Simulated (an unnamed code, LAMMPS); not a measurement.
**Which site? a vacancy of Ga in amorphous 41Ga2O3-59SiO2 (mol %) (111 atoms)**

At which site of amorphous 41Ga2O3-59SiO2 (mol %) (111 atoms) does a vacancy of Ga cost least, and what about the site decides it?

Method: Kohn-Sham DFT, PBE, PAW (set soft_2), plane waves, in the unnamed code.

### 1. The structure

The cell holds 111 atoms: 24 Ga, 17 Si and 70 O. Cell: a = 10.870 Å, b = 10.870 Å, c = 10.870 Å, α = 90.0°, β = 90.0°, γ = 90.0°. 111 atoms (24 Fe, 17 Si, 70 O) placed at random at 3.3 g/cm³, melted at 5000 K for 10 ps at fixed volume with the Morse and Coulomb pair potential with partial charges (Pedone, Malavasi, Menziani, Cormack and Segre, J. Phys. Chem. B 110, 11780 (2006)). Quenched from 5000 K to 300 K at 50 K/ps and fixed volume, held 10 ps at zero pressure, then minimised at fixed cell. Then Fe was replaced by Ga and the cell scaled by 1.005 (the potential has no terms for the new elements, so the cell is a start for a DFT relaxation).

Limits known from the start: The quench rate of 50 K/ps is many orders above laboratory rates, so the cell is likely richer in defects and strain than a real sample. The network of bonds at the start is that of the classical potential that made the cell, and needn't be the one that DFT or experiment would give. Sampling is at Γ alone, for a cell whose shortest periodic width is 11 Å.

### 2. Single point at the start

The forces at the start show how far the geometry lies from a minimum of this functional.

input.yaml

```yaml
crystal:
  lattice:
    - [10.8696, 0.0, 0.0]
    - [0.0, 10.8696, 0.0]
    - [0.0, 0.0, 10.8696]
  atoms:
    - { symbol: Ga, position: [0.74013, 0.75042, 0.08366] }
    - { symbol: Ga, position: [0.63718, 0.49609, 0.97212] }
    - { symbol: Ga, position: [0.39659, 0.83596, 0.69677] }
    - { symbol: Ga, position: [0.96649, 0.85639, 0.37022] }
    - { symbol: Ga, position: [0.46757, 0.71748, 0.29049] }
    - { symbol: Ga, position: [0.94015, 0.53232, 0.00061] }
    - { symbol: Ga, position: [0.80224, 0.9091, 0.60841] }
    - { symbol: Ga, position: [0.84656, 0.28665, 0.87549] }
    - { symbol: Ga, position: [0.80819, 0.30213, 0.12987] }
    - { symbol: Ga, position: [0.75349, 0.47689, 0.71682] }
    - { symbol: Ga, position: [0.68634, 0.9167, 0.29378] }
    - { symbol: Ga, position: [0.234, 0.92268, 0.92212] }
    - { symbol: Ga, position: [0.95394, 0.81506, 0.84474] }
    - { symbol: Ga, position: [0.84608, 0.60174, 0.26265] }
    - { symbol: Ga, position: [0.59441, 0.46212, 0.33383] }
    - { symbol: Ga, position: [0.64555, 0.75314, 0.79224] }
    - { symbol: Ga, position: [0.45775, 0.52678, 0.70736] }
    - { symbol: Ga, position: [0.23682, 0.64673, 0.93541] }
    - { symbol: Ga, position: [0.05845, 0.0903, 0.07715] }
    - { symbol: Ga, position: [0.21338, 0.39051, 0.85709] }
    - { symbol: Ga, position: [0.02754, 0.53176, 0.73433] }
    - { symbol: Ga, position: [0.00859, 0.78548, 0.10048] }
    - { symbol: Ga, position: [0.01787, 0.30582, 0.32574] }
    - { symbol: Ga, position: [0.17196, 0.59194, 0.22692] }
    - { symbol: Si, position: [0.62148, 0.04425, 0.80436] }
    - { symbol: Si, position: [0.64201, 0.64357, 0.50741] }
    - { symbol: Si, position: [0.13695, 0.81416, 0.63342] }
    - { symbol: Si, position: [0.7402, 0.20953, 0.34094] }
    - { symbol: Si, position: [0.41015, 0.97811, 0.4209] }
    - { symbol: Si, position: [0.97044, 0.54385, 0.47316] }
    - { symbol: Si, position: [0.81258, 0.01616, 0.01861] }
    - { symbol: Si, position: [0.42754, 0.25608, 0.49355] }
    - { symbol: Si, position: [0.20429, 0.91447, 0.22479] }
    - { symbol: Si, position: [0.40934, 0.45823, 0.11354] }
    - { symbol: Si, position: [0.47278, 0.75066, 0.00878] }
    - { symbol: Si, position: [0.67976, 0.21463, 0.61536] }
    - { symbol: Si, position: [0.26748, 0.59375, 0.50046] }
    - { symbol: Si, position: [0.15478, 0.27345, 0.59698] }
    - { symbol: Si, position: [0.05427, 0.08544, 0.77259] }
    - { symbol: Si, position: [0.197, 0.31749, 0.15395] }
    - { symbol: Si, position: [0.48399, 0.29707, 0.8696] }
    - { symbol: O, position: [0.05241, 0.95601, 0.23607] }
    - { symbol: O, position: [0.95408, 0.67746, 0.4124] }
    - { symbol: O, position: [0.67156, 0.0958, 0.29603] }
    - { symbol: O, position: [0.12024, 0.78483, 0.95629] }
    - { symbol: O, position: [0.53352, 0.23287, 0.60465] }
    - { symbol: O, position: [0.47552, 0.37424, 0.00611] }
    - { symbol: O, position: [0.42714, 0.12419, 0.42122] }
    - { symbol: O, position: [0.71742, 0.57884, 0.39079] }
    - { symbol: O, position: [0.28946, 0.27324, 0.539] }
    - { symbol: O, position: [0.28791, 0.62374, 0.35827] }
    - { symbol: O, position: [0.24882, 0.71976, 0.58467] }
    - { symbol: O, position: [0.82024, 0.93168, 0.43274] }
    - { symbol: O, position: [0.69441, 0.33491, 0.26008] }
    - { symbol: O, position: [0.52069, 0.89953, 0.36348] }
    - { symbol: O, position: [0.90162, 0.52502, 0.60162] }
    - { symbol: O, position: [0.1357, 0.14513, 0.66964] }
    - { symbol: O, position: [0.98722, 0.95985, 0.73298] }
    - { symbol: O, position: [0.12793, 0.0627, 0.90114] }
    - { symbol: O, position: [0.71982, 0.33789, 0.98094] }
    - { symbol: O, position: [0.94048, 0.93814, 0.00104] }
    - { symbol: O, position: [0.09499, 0.54448, 0.90216] }
    - { symbol: O, position: [0.51308, 0.65906, 0.44634] }
    - { symbol: O, position: [0.04518, 0.71559, 0.71278] }
    - { symbol: O, position: [0.75852, 0.55449, 0.10688] }
    - { symbol: O, position: [0.29077, 0.93989, 0.3348] }
    - { symbol: O, position: [0.55163, 0.41088, 0.8011] }
    - { symbol: O, position: [0.8744, 0.78133, 0.21861] }
    - { symbol: O, position: [0.79516, 0.83163, 0.76955] }
    - { symbol: O, position: [0.74003, 0.94367, 0.11673] }
    - { symbol: O, position: [0.35192, 0.50905, 0.57509] }
    - { symbol: O, position: [0.70092, 0.75944, 0.56788] }
    - { symbol: O, position: [0.69639, 0.06897, 0.66628] }
    - { symbol: O, position: [0.60828, 0.79444, 0.97094] }
    - { symbol: O, position: [0.49825, 0.60655, 0.99271] }
    - { symbol: O, position: [0.63609, 0.52862, 0.60019] }
    - { symbol: O, position: [0.14107, 0.41801, 0.25088] }
    - { symbol: O, position: [0.1807, 0.31904, 0.01013] }
    [... 27 atom lines left out ...]
    - { symbol: O, position: [0.55003, 0.16551, 0.85336] }
    - { symbol: O, position: [0.41512, 0.78208, 0.13701] }
    - { symbol: O, position: [0.49306, 0.35862, 0.41704] }
    - { symbol: O, position: [0.34896, 0.28804, 0.82156] }
    - { symbol: O, position: [0.64021, 0.74383, 0.22688] }
    - { symbol: O, position: [0.75001, 0.29712, 0.71209] }
kpoints:
  mp_grid: { grid: [1, 1, 1] }
hamiltonian:
  xc: pbe
scf:
  occupations: { method: fixed }
output:
  forces: true
```

Started as:

```sh
dft run input.yaml --threads 4 --pin off --max-ram 8192MiB --backend cpu --events-out ev --progress --plain --runs-dir out
```

Numbers of over 12 decimals in the logs are rounded to 6 here.

What it wrote:

```text
[...]
Pseudopotentials: kind: paw
Pseudopotential: Ga, paw, valence charge 13, recommended cutoff 420 eV (normal), Ga.paw
Pseudopotential: Si, paw, valence charge 4, recommended cutoff 420 eV (normal), Si.paw
Pseudopotential: O, paw, valence charge 6, recommended cutoff 420 eV (normal), O.paw
[... 5 lines on functional and potentials left out ...]
Crystal: 111 atoms, lattice volume = 1284.224 Å³
Basis set: ecut = 420 eV, 25173 PW (Γ), exchange–correlation on 150×150×150 points (8 copies of the dense FFT grid, shifted against one another)
Bands: 511, of which v1, the nominal top of the filled ones, is band 400 counted from 1 (399 counted from 0)
Symmetry: 1 space group operations
Space group: P1 (ITA 1), of the structure as read, at distance tolerance 1.1e-4 Å
k-points: 1
[... 7 lines on functional and potentials left out ...]
Initial density: superposition of atomic densities (neutral atoms: chi_scale 0, normalization atom), corrected by the library's trained network
Initial wavefunctions: pseudopotential atomic-orbital guess
[...]
SCF iter   1: F=—  HF=-141373.029874 eV  |F-HF|=—  |Δ(HF+E_count)|=         —  Δρ=3.01e-3  dr2=1.85e-1  ethr=1.77e-3  ⟨swp⟩=5.0  Hψ=1665  notcnv=0  defer=108
preconditioner: auto → Resta (q_TF=auto, 2.521 Å⁻¹)  ε∞=3.9  [insulator: Δε(μ)=1.861 eV  Ē_g=17.176 eV  n_scr=364 (ndim 8)  ℏωp=29.3 eV  f_vac=0.112  ε∞_Penn≈3.9]
[...]
SCF iter   9: F=—  HF=-141372.979961 eV  |F-HF|=—  |Δ(HF+E_count)|=   4.25e-7  Δρ=6.16e-6  dr2=4.88e-7  ethr=2.89e-10  ⟨swp⟩=2.0  Hψ=742  notcnv=0  defer=107
SCF iter  10: F=-141372.979961 eV  HF=-141372.979961 eV  |F-HF|=2.30e-8  |Δ(HF+E_count)|=   3.81e-8  Δρ=2.47e-6  dr2=8.27e-8  ethr=1.25e-11  ⟨swp⟩=3.0  Hψ=1828  notcnv=0
SCF 1 converged in 10 iterations: F = -141372.979961 eV  dr2 = 8.27e-8
[...]
SCF converged after 10 iterations
Free energy (F): -141372.979961 eV
Harris-Foulkes:  -141372.979961 eV  (|F-HF|=2.30e-8)
Internal energy: -141372.979961 eV  (E = F + TS)
E sigma→0 (E₀):  -141372.979961 eV
Fermi energy:    6.102116 eV
--- Per-component energies (eV) ---
[...]
Σ components = -141372.979961   (vs F -141372.979961, Δ=0.00e0)
--- Forces (eV/Å), atoms counted from 1 ---
  atom   1  Ga    -0.55613201    -0.02677358     0.45314328
  atom   2  Ga    -0.25506458     0.82772684    -0.26787461
  atom   3  Ga    -0.05007509     0.44114361    -1.36466140
  atom   4  Ga     0.20351550    -0.58377467     0.89668397
[...]
atom 111  O      1.06918208     1.54220900     1.32197809
  max |Σ_I F_I| component: 7.75e-5 eV/Å
```

The job ended after 18 s (4 threads of Arm Neoverse V2, shared host; peak memory 2 GiB; 68 s of CPU time).

Reading the cycles: dr2 is the Hartree energy of the density residual (eV), the measure of convergence; HF is the Harris–Foulkes estimate of the energy, which meets the free energy F at convergence.

The r.m.s. force at the start is 0.97 eV/Å.

### 3. Relaxation

With the cell held, the atoms are moved downhill towards a nearby minimum.

input.yaml

```yaml
crystal:
  lattice:
    - [10.8696, 0.0, 0.0]
    - [0.0, 10.8696, 0.0]
    - [0.0, 0.0, 10.8696]
  atoms:
    [... the 111 atom lines of step 2 ...]
kpoints:
  mp_grid: { grid: [1, 1, 1] }
hamiltonian:
  xc: pbe
scf:
  occupations: { method: fixed }
output:
  forces: true
relax:
  f_tol: 0.05
  max_steps: 120
```

What it wrote:

```text
[...]
Crystal: 111 atoms, lattice volume = 1284.224 Å³
Basis set: ecut = 420 eV, 25173 PW (Γ), exchange–correlation on 150×150×150 points (8 copies of the dense FFT grid, shifted against one another)
Bands: 511, of which v1, the nominal top of the filled ones, is band 400 counted from 1 (399 counted from 0)
Symmetry: 1 space group operations
[...]
k-points: 1
[...]
SCF iter   1: F=—  HF=-141373.029874 eV  |F-HF|=—  |Δ(HF+E_count)|=         —  Δρ=3.01e-3  dr2=1.85e-1  ethr=1.77e-3  ⟨swp⟩=5.0  Hψ=1665  notcnv=0  defer=108
[...]
SCF iter   5: F=—  HF=-141372.980025 eV  |F-HF|=—  |Δ(HF+E_count)|=   1.48e-4  Δρ=1.83e-4  dr2=4.45e-4  ethr=1.63e-7  ⟨swp⟩=2.0  Hψ=756  notcnv=0  defer=109
SCF iter   6: F=-141372.979942 eV  HF=-141372.979958 eV  |F-HF|=1.52e-5  |Δ(HF+E_count)|=   6.72e-5  Δρ=5.69e-5  dr2=4.98e-5  ethr=7.81e-9  ⟨swp⟩=3.0  Hψ=1818  notcnv=0
SCF 1 converged in 6 iterations: F = -141372.979942 eV  dr2 = 4.98e-5
[...]
relax step   1: F+E_penalty+E_count = -141372.97994232 eV  Δ(F+E_penalty+E_count) = +0.000e0 eV  max|allowed force component| = 3.185e0 eV/Å  Δτ_max = 0.0000 Å  (6 SCF iters, dr2 threshold 6.25e-5 eV, accepted)
[...]
relax step   2: F+E_penalty+E_count = -141376.16404285 eV  Δ(F+E_penalty+E_count) = -3.184e0 eV  max|allowed force component| = 1.908e0 eV/Å  Δτ_max = 0.1333 Å  (7 SCF iters, dr2 threshold 1.00e-4 eV, accepted)
[...]
relax step   3: F+E_penalty+E_count = -141378.03266961 eV  Δ(F+E_penalty+E_count) = -1.869e0 eV  max|allowed force component| = 5.544e-1 eV/Å  Δτ_max = 0.1756 Å  (7 SCF iters, dr2 threshold 1.00e-4 eV, accepted)
relax step   4: F+E_penalty+E_count = -141378.83775458 eV  Δ(F+E_penalty+E_count) = -8.051e-1 eV  max|allowed force component| = 1.138e0 eV/Å  Δτ_max = 0.2000 Å  (8 SCF iters, dr2 threshold 2.60e-5 eV, accepted)
relax step   5: F+E_penalty+E_count = -141378.99745119 eV  Δ(F+E_penalty+E_count) = -1.597e-1 eV  max|allowed force component| = 3.913e-1 eV/Å  Δτ_max = 0.0527 Å  (6 SCF iters, dr2 threshold 1.00e-4 eV, accepted)
relax step   6: F+E_penalty+E_count = -141379.22704718 eV  Δ(F+E_penalty+E_count) = -2.296e-1 eV  max|allowed force component| = 3.452e-1 eV/Å  Δτ_max = 0.2000 Å  (8 SCF iters, dr2 threshold 1.81e-5 eV, accepted)
relax step   7: F+E_penalty+E_count = -141379.25941662 eV  Δ(F+E_penalty+E_count) = -3.237e-2 eV  max|allowed force component| = 9.806e-1 eV/Å  Δτ_max = 0.2000 Å  (8 SCF iters, dr2 threshold 1.41e-5 eV, accepted)
relax step   8: F+E_penalty+E_count = -141379.35128757 eV  Δ(F+E_penalty+E_count) = -9.187e-2 eV  max|allowed force component| = 3.414e-1 eV/Å  Δτ_max = 0.2000 Å  (7 SCF iters, dr2 threshold 1.00e-4 eV, accepted)
relax step   9: F+E_penalty+E_count = -141379.46315875 eV  Δ(F+E_penalty+E_count) = -1.119e-1 eV  max|allowed force component| = 2.679e-1 eV/Å  Δτ_max = 0.2000 Å  (8 SCF iters, dr2 threshold 1.41e-5 eV, accepted)
relax step  10: F+E_penalty+E_count = -141379.56750951 eV  Δ(F+E_penalty+E_count) = -1.044e-1 eV  max|allowed force component| = 2.025e-1 eV/Å  Δτ_max = 0.2000 Å  (8 SCF iters, dr2 threshold 8.70e-6 eV, accepted)
relax step  11: F+E_penalty+E_count = -141379.65082646 eV  Δ(F+E_penalty+E_count) = -8.332e-2 eV  max|allowed force component| = 3.391e-1 eV/Å  Δτ_max = 0.1959 Å  (7 SCF iters, dr2 threshold 2.34e-5 eV, accepted)
relax step  12: F+E_penalty+E_count = -141379.76159449 eV  Δ(F+E_penalty+E_count) = -1.108e-1 eV  max|allowed force component| = 2.490e-1 eV/Å  Δτ_max = 0.2000 Å  (7 SCF iters, dr2 threshold 6.57e-5 eV, accepted)
relax step  13: F+E_penalty+E_count = -141379.47679406 eV  Δ(F+E_penalty+E_count) = +2.848e-1 eV  max|allowed force component| = 2.559e0 eV/Å  Δτ_max = 0.1995 Å  (7 SCF iters, dr2 threshold 3.34e-5 eV, rejected (line search))
relax step  14: F+E_penalty+E_count = -141379.82821868 eV  Δ(F+E_penalty+E_count) = -6.662e-2 eV  max|allowed force component| = 1.147e-1 eV/Å  Δτ_max = 0.0997 Å  (11 SCF iters, accepted)
relax step  15: F+E_penalty+E_count = -141379.86087371 eV  Δ(F+E_penalty+E_count) = -3.266e-2 eV  max|allowed force component| = 1.632e-1 eV/Å  Δτ_max = 0.0990 Å  (8 SCF iters, dr2 threshold 2.79e-6 eV, accepted)
relax step  16: F+E_penalty+E_count = -141379.89153634 eV  Δ(F+E_penalty+E_count) = -3.066e-2 eV  max|allowed force component| = 1.530e-1 eV/Å  Δτ_max = 0.1500 Å  (8 SCF iters, dr2 threshold 5.66e-6 eV, accepted)
relax step  17: F+E_penalty+E_count = -141379.90662388 eV  Δ(F+E_penalty+E_count) = -1.509e-2 eV  max|allowed force component| = 1.754e-1 eV/Å  Δτ_max = 0.2000 Å  (7 SCF iters, dr2 threshold 2.06e-5 eV, accepted)
relax step  18: F+E_penalty+E_count = -141379.92964388 eV  Δ(F+E_penalty+E_count) = -2.302e-2 eV  max|allowed force component| = 1.045e-1 eV/Å  Δτ_max = 0.0686 Å  (6 SCF iters, dr2 threshold 2.70e-5 eV, accepted)
relax step  19: F+E_penalty+E_count = -141379.97870447 eV  Δ(F+E_penalty+E_count) = -4.906e-2 eV  max|allowed force component| = 1.685e-1 eV/Å  Δτ_max = 0.2000 Å  (8 SCF iters, dr2 threshold 3.88e-6 eV, accepted)
relax step  20: F+E_penalty+E_count = -141380.01847832 eV  Δ(F+E_penalty+E_count) = -3.977e-2 eV  max|allowed force component| = 4.624e-1 eV/Å  Δτ_max = 0.1994 Å  (7 SCF iters, dr2 threshold 1.01e-5 eV, accepted)
relax step  21: F+E_penalty+E_count = -141380.03963992 eV  Δ(F+E_penalty+E_count) = -2.116e-2 eV  max|allowed force component| = 2.193e-1 eV/Å  Δτ_max = 0.0346 Å  (5 SCF iters, dr2 threshold 1.00e-4 eV, accepted)
relax step  22: F+E_penalty+E_count = -141380.02944887 eV  Δ(F+E_penalty+E_count) = +1.019e-2 eV  max|allowed force component| = 3.087e-1 eV/Å  Δτ_max = 0.2000 Å  (8 SCF iters, dr2 threshold 1.08e-5 eV, rejected (line search))
relax step  23: F+E_penalty+E_count = -141380.07278002 eV  Δ(F+E_penalty+E_count) = -3.314e-2 eV  max|allowed force component| = 2.453e-1 eV/Å  Δτ_max = 0.0977 Å  (10 SCF iters, accepted)
relax step  24: F+E_penalty+E_count = -141380.07958306 eV  Δ(F+E_penalty+E_count) = -6.803e-3 eV  max|allowed force component| = 1.562e-1 eV/Å  Δτ_max = 0.1000 Å  (7 SCF iters, dr2 threshold 1.35e-5 eV, accepted)
relax step  25: F+E_penalty+E_count = -141380.08431076 eV  Δ(F+E_penalty+E_count) = -4.728e-3 eV  max|allowed force component| = 1.432e-1 eV/Å  Δτ_max = 0.0225 Å  (6 SCF iters, dr2 threshold 9.90e-6 eV, accepted)
relax step  26: F+E_penalty+E_count = -141380.13526728 eV  Δ(F+E_penalty+E_count) = -5.096e-2 eV  max|allowed force component| = 3.451e-1 eV/Å  Δτ_max = 0.2000 Å  (8 SCF iters, dr2 threshold 8.32e-6 eV, accepted)
relax step  27: F+E_penalty+E_count = -141380.24324491 eV  Δ(F+E_penalty+E_count) = -1.080e-1 eV  max|allowed force component| = 5.921e-1 eV/Å  Δτ_max = 0.2000 Å  (6 SCF iters, dr2 threshold 1.00e-4 eV, accepted)
relax step  28: F+E_penalty+E_count = -141380.35689062 eV  Δ(F+E_penalty+E_count) = -1.136e-1 eV  max|allowed force component| = 3.952e-1 eV/Å  Δτ_max = 0.1716 Å  (6 SCF iters, dr2 threshold 1.00e-4 eV, accepted)
relax step  29: F+E_penalty+E_count = -141380.40859844 eV  Δ(F+E_penalty+E_count) = -5.171e-2 eV  max|allowed force component| = 5.978e-1 eV/Å  Δτ_max = 0.2000 Å  (7 SCF iters, dr2 threshold 6.96e-5 eV, accepted)
relax step  30: F+E_penalty+E_count = -141380.49685711 eV  Δ(F+E_penalty+E_count) = -8.826e-2 eV  max|allowed force component| = 2.556e-1 eV/Å  Δτ_max = 0.2000 Å  (6 SCF iters, dr2 threshold 1.00e-4 eV, accepted)
relax step  31: F+E_penalty+E_count = -141380.52447549 eV  Δ(F+E_penalty+E_count) = -2.762e-2 eV  max|allowed force component| = 1.432e-1 eV/Å  Δτ_max = 0.2000 Å  (7 SCF iters, dr2 threshold 1.19e-5 eV, accepted)
relax step  32: F+E_penalty+E_count = -141380.53607379 eV  Δ(F+E_penalty+E_count) = -1.160e-2 eV  max|allowed force component| = 1.645e-1 eV/Å  Δτ_max = 0.2000 Å  (8 SCF iters, dr2 threshold 3.75e-6 eV, accepted)
relax step  33: F+E_penalty+E_count = -141380.54435218 eV  Δ(F+E_penalty+E_count) = -8.278e-3 eV  max|allowed force component| = 1.172e-1 eV/Å  Δτ_max = 0.1122 Å  (7 SCF iters, dr2 threshold 8.50e-6 eV, accepted)
relax step  34: F+E_penalty+E_count = -141380.55174327 eV  Δ(F+E_penalty+E_count) = -7.391e-3 eV  max|allowed force component| = 6.435e-2 eV/Å  Δτ_max = 0.0988 Å  (7 SCF iters, dr2 threshold 6.97e-6 eV, accepted)
relax step  35: F+E_penalty+E_count = -141380.55213023 eV  Δ(F+E_penalty+E_count) = -3.870e-4 eV  max|allowed force component| = 1.101e-1 eV/Å  Δτ_max = 0.0397 Å  (9 SCF iters, accepted)
relax step  36: F+E_penalty+E_count = -141380.55428307 eV  Δ(F+E_penalty+E_count) = -2.153e-3 eV  max|allowed force component| = 3.048e-2 eV/Å  Δτ_max = 0.0421 Å  (6 SCF iters, dr2 threshold 3.66e-6 eV, accepted)
[...]
relax step  37: F+E_penalty+E_count = -141380.55428447 eV  Δ(F+E_penalty+E_count) = -1.394e-6 eV  max|allowed force component| = 3.070e-2 eV/Å  Δτ_max = 0.0000 Å  (4 SCF iters, accepted)
SCF converged after 4 iterations
Free energy (F): -141380.554284 eV
[...]
Internal energy: -141380.554284 eV  (E = F + TS)
E sigma→0 (E₀):  -141380.554284 eV
Fermi energy:    5.944046 eV
[...]
Σ components = -141380.554284   (vs F -141380.554284, Δ=0.00e0)
--- Forces (eV/Å), atoms counted from 1 ---
  atom   1  Ga     0.01476269    -0.00765614     0.01490183
  atom   2  Ga     0.00588037     0.01609664    -0.00315983
  atom   3  Ga     0.00732063     0.00182730    -0.01709214
  atom   4  Ga     0.01756615     0.01132161    -0.01435159
[...]
atom 111  O     -0.00691611    -0.00438539     0.01301608
  max |Σ_I F_I| component: 7.01e-5 eV/Å
--- Relaxed structure (37 steps of the walk, 35 accepted, 0 SCFs on fresh bases) ---
  F+E_penalty+E_count = -141380.55428447 eV   max|allowed force component| = 3.070e-2 eV/Å
  atoms:
    - { symbol: Ga, position: [0.741290, 0.773370, 0.086453] }
    - { symbol: Ga, position: [0.672391, 0.539146, 0.972488] }
    - { symbol: Ga, position: [0.399012, 0.854180, 0.680359] }
    - { symbol: Ga, position: [0.979441, 0.871666, 0.365525] }
[...]
- { symbol: O, position: [0.749665, 0.308659, 0.716993] }
```

Elapsed: 8 min, on 4 threads; peak memory 2.1 GiB; 31 min of CPU time.

The relaxation converged after 37 steps, 7.57 eV below its start, with a largest force component of 0.031 eV/Å.

[end of part 1 of 4]

[Logs are printed without paths, hosts, clocks, repeated set-up lines and the standing remarks that a program may print on its own settings, such as how far it seeks lower states.]

[Hosts, paths, dates, database ids (printed as entryN), source tags and the programs' standing remarks are cut or masked in the printed files.]
